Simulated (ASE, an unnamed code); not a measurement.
**What do other settings change for R-3 (COD entry) BaTiB2O6, displaced supercell (120 atoms)?**

The cell holds 120 atoms: 12 Ba, 12 Ti, 24 B and 72 O. Its edges and angles: a = 10.041 Å, b = 10.085 Å, c = 16.384 Å, α = 90.0°, β = 90.0°, γ = 120.4°. It derives from BaTiB2O6 (R-3, COD entry), repeated 2×2×1. R-3 (COD entry) BaTiB2O6 (cell 5.021, 5.021, 16.38, 90, 90, 120), 2 x 2 x 1 conventional cells, xy shear strain -1 %; every coordinate displaced by a Gaussian of 0.03 Å.

Geometry: as in the input.

Reference run: Kohn-Sham DFT, PBE, PAW (set soft_2), plane waves (unnamed code), cutoff 420 eV, Γ point, fermi-dirac smearing of 0.025 eV.

* r.m.s. force component: 1.112 eV/Å
* pressure: 6.914 GPa
* gap (highest filled to lowest empty level): 1.585 eV
* SCF cycles: 10
* time: 9.3 s on 8 threads of Intel Xeon Platinum 8559C (Emerald Rapids), shared host

Q: Estimate how much each variant changes the results, and its time and memory.
- k-mesh 2×2×2
- functional HSE06
- support functions medium
- dispersion D3(BJ)+ATM

Each row is set against the plane-wave reference (Kohn-Sham DFT, PBE, PAW (set soft_2), plane waves; r.m.s. force component 1.11 eV/Å). Energies are set beside the reference only for runs with its functional, potentials and electron count. Times are for 8 threads of Intel Xeon Platinum 8559C (Emerald Rapids), shared host. The reference's time includes grids, which some other runs skip.

```
                     run  Δ force, r.m.s. (meV/Å)  share of r.m.s. force (%)  Δ energy (meV/atom)  Δ pressure (GPa)  Δ gap (eV)  cycles     time  host memory (GiB)
               reference                        -                          -                    -                 -           -      10    9.3 s                2.4
            k-mesh 2×2×2                     27.6                       2.48                -15.1            -0.204       0.114      10     98 s                 12
        functional HSE06                      143                       12.9                    -             -4.90        1.66      23  2.9 min                6.1
support functions medium                     1.75                      0.158                -5.06           -0.0017     -3.0e-4      13  1.8 min                4.7
   dispersion D3(BJ)+ATM                     2.82                      0.253                    -             -2.01           0      10    9.7 s                2.4
```

Among the changes of functional, dispersion, potentials or spin set against this reference, functional HSE06 moves the forces most, by 143 meV/Å r.m.s. (13 %). Among numerical settings the force difference runs from 1.8 meV/Å (support functions medium) to 28 meV/Å (k-mesh 2×2×2). The tighter setting k-mesh 2×2×2 moves forces by 2.5 %, so the reference isn't converged in that respect. At 120 atoms the run with support functions medium takes roughly 11 times the time of plane waves (whose run also made extra analyses, so the like-for-like ratio is larger), in 13 SCF cycles against 10. In energy the support functions at preset levels lie below plane waves at 420 eV. Their grid holds more waves than that cutoff, so part of the difference is likely the reference's own basis error. The gap changes by +1.66 eV with HSE06. 

[Logs are printed without paths, hosts, clocks, repeated set-up lines and the standing remarks that a program may print on its own settings, such as how far it seeks lower states.]

[Hosts, paths, dates, database ids (printed as entryN), source tags and the programs' standing remarks are cut or masked in the printed files.]
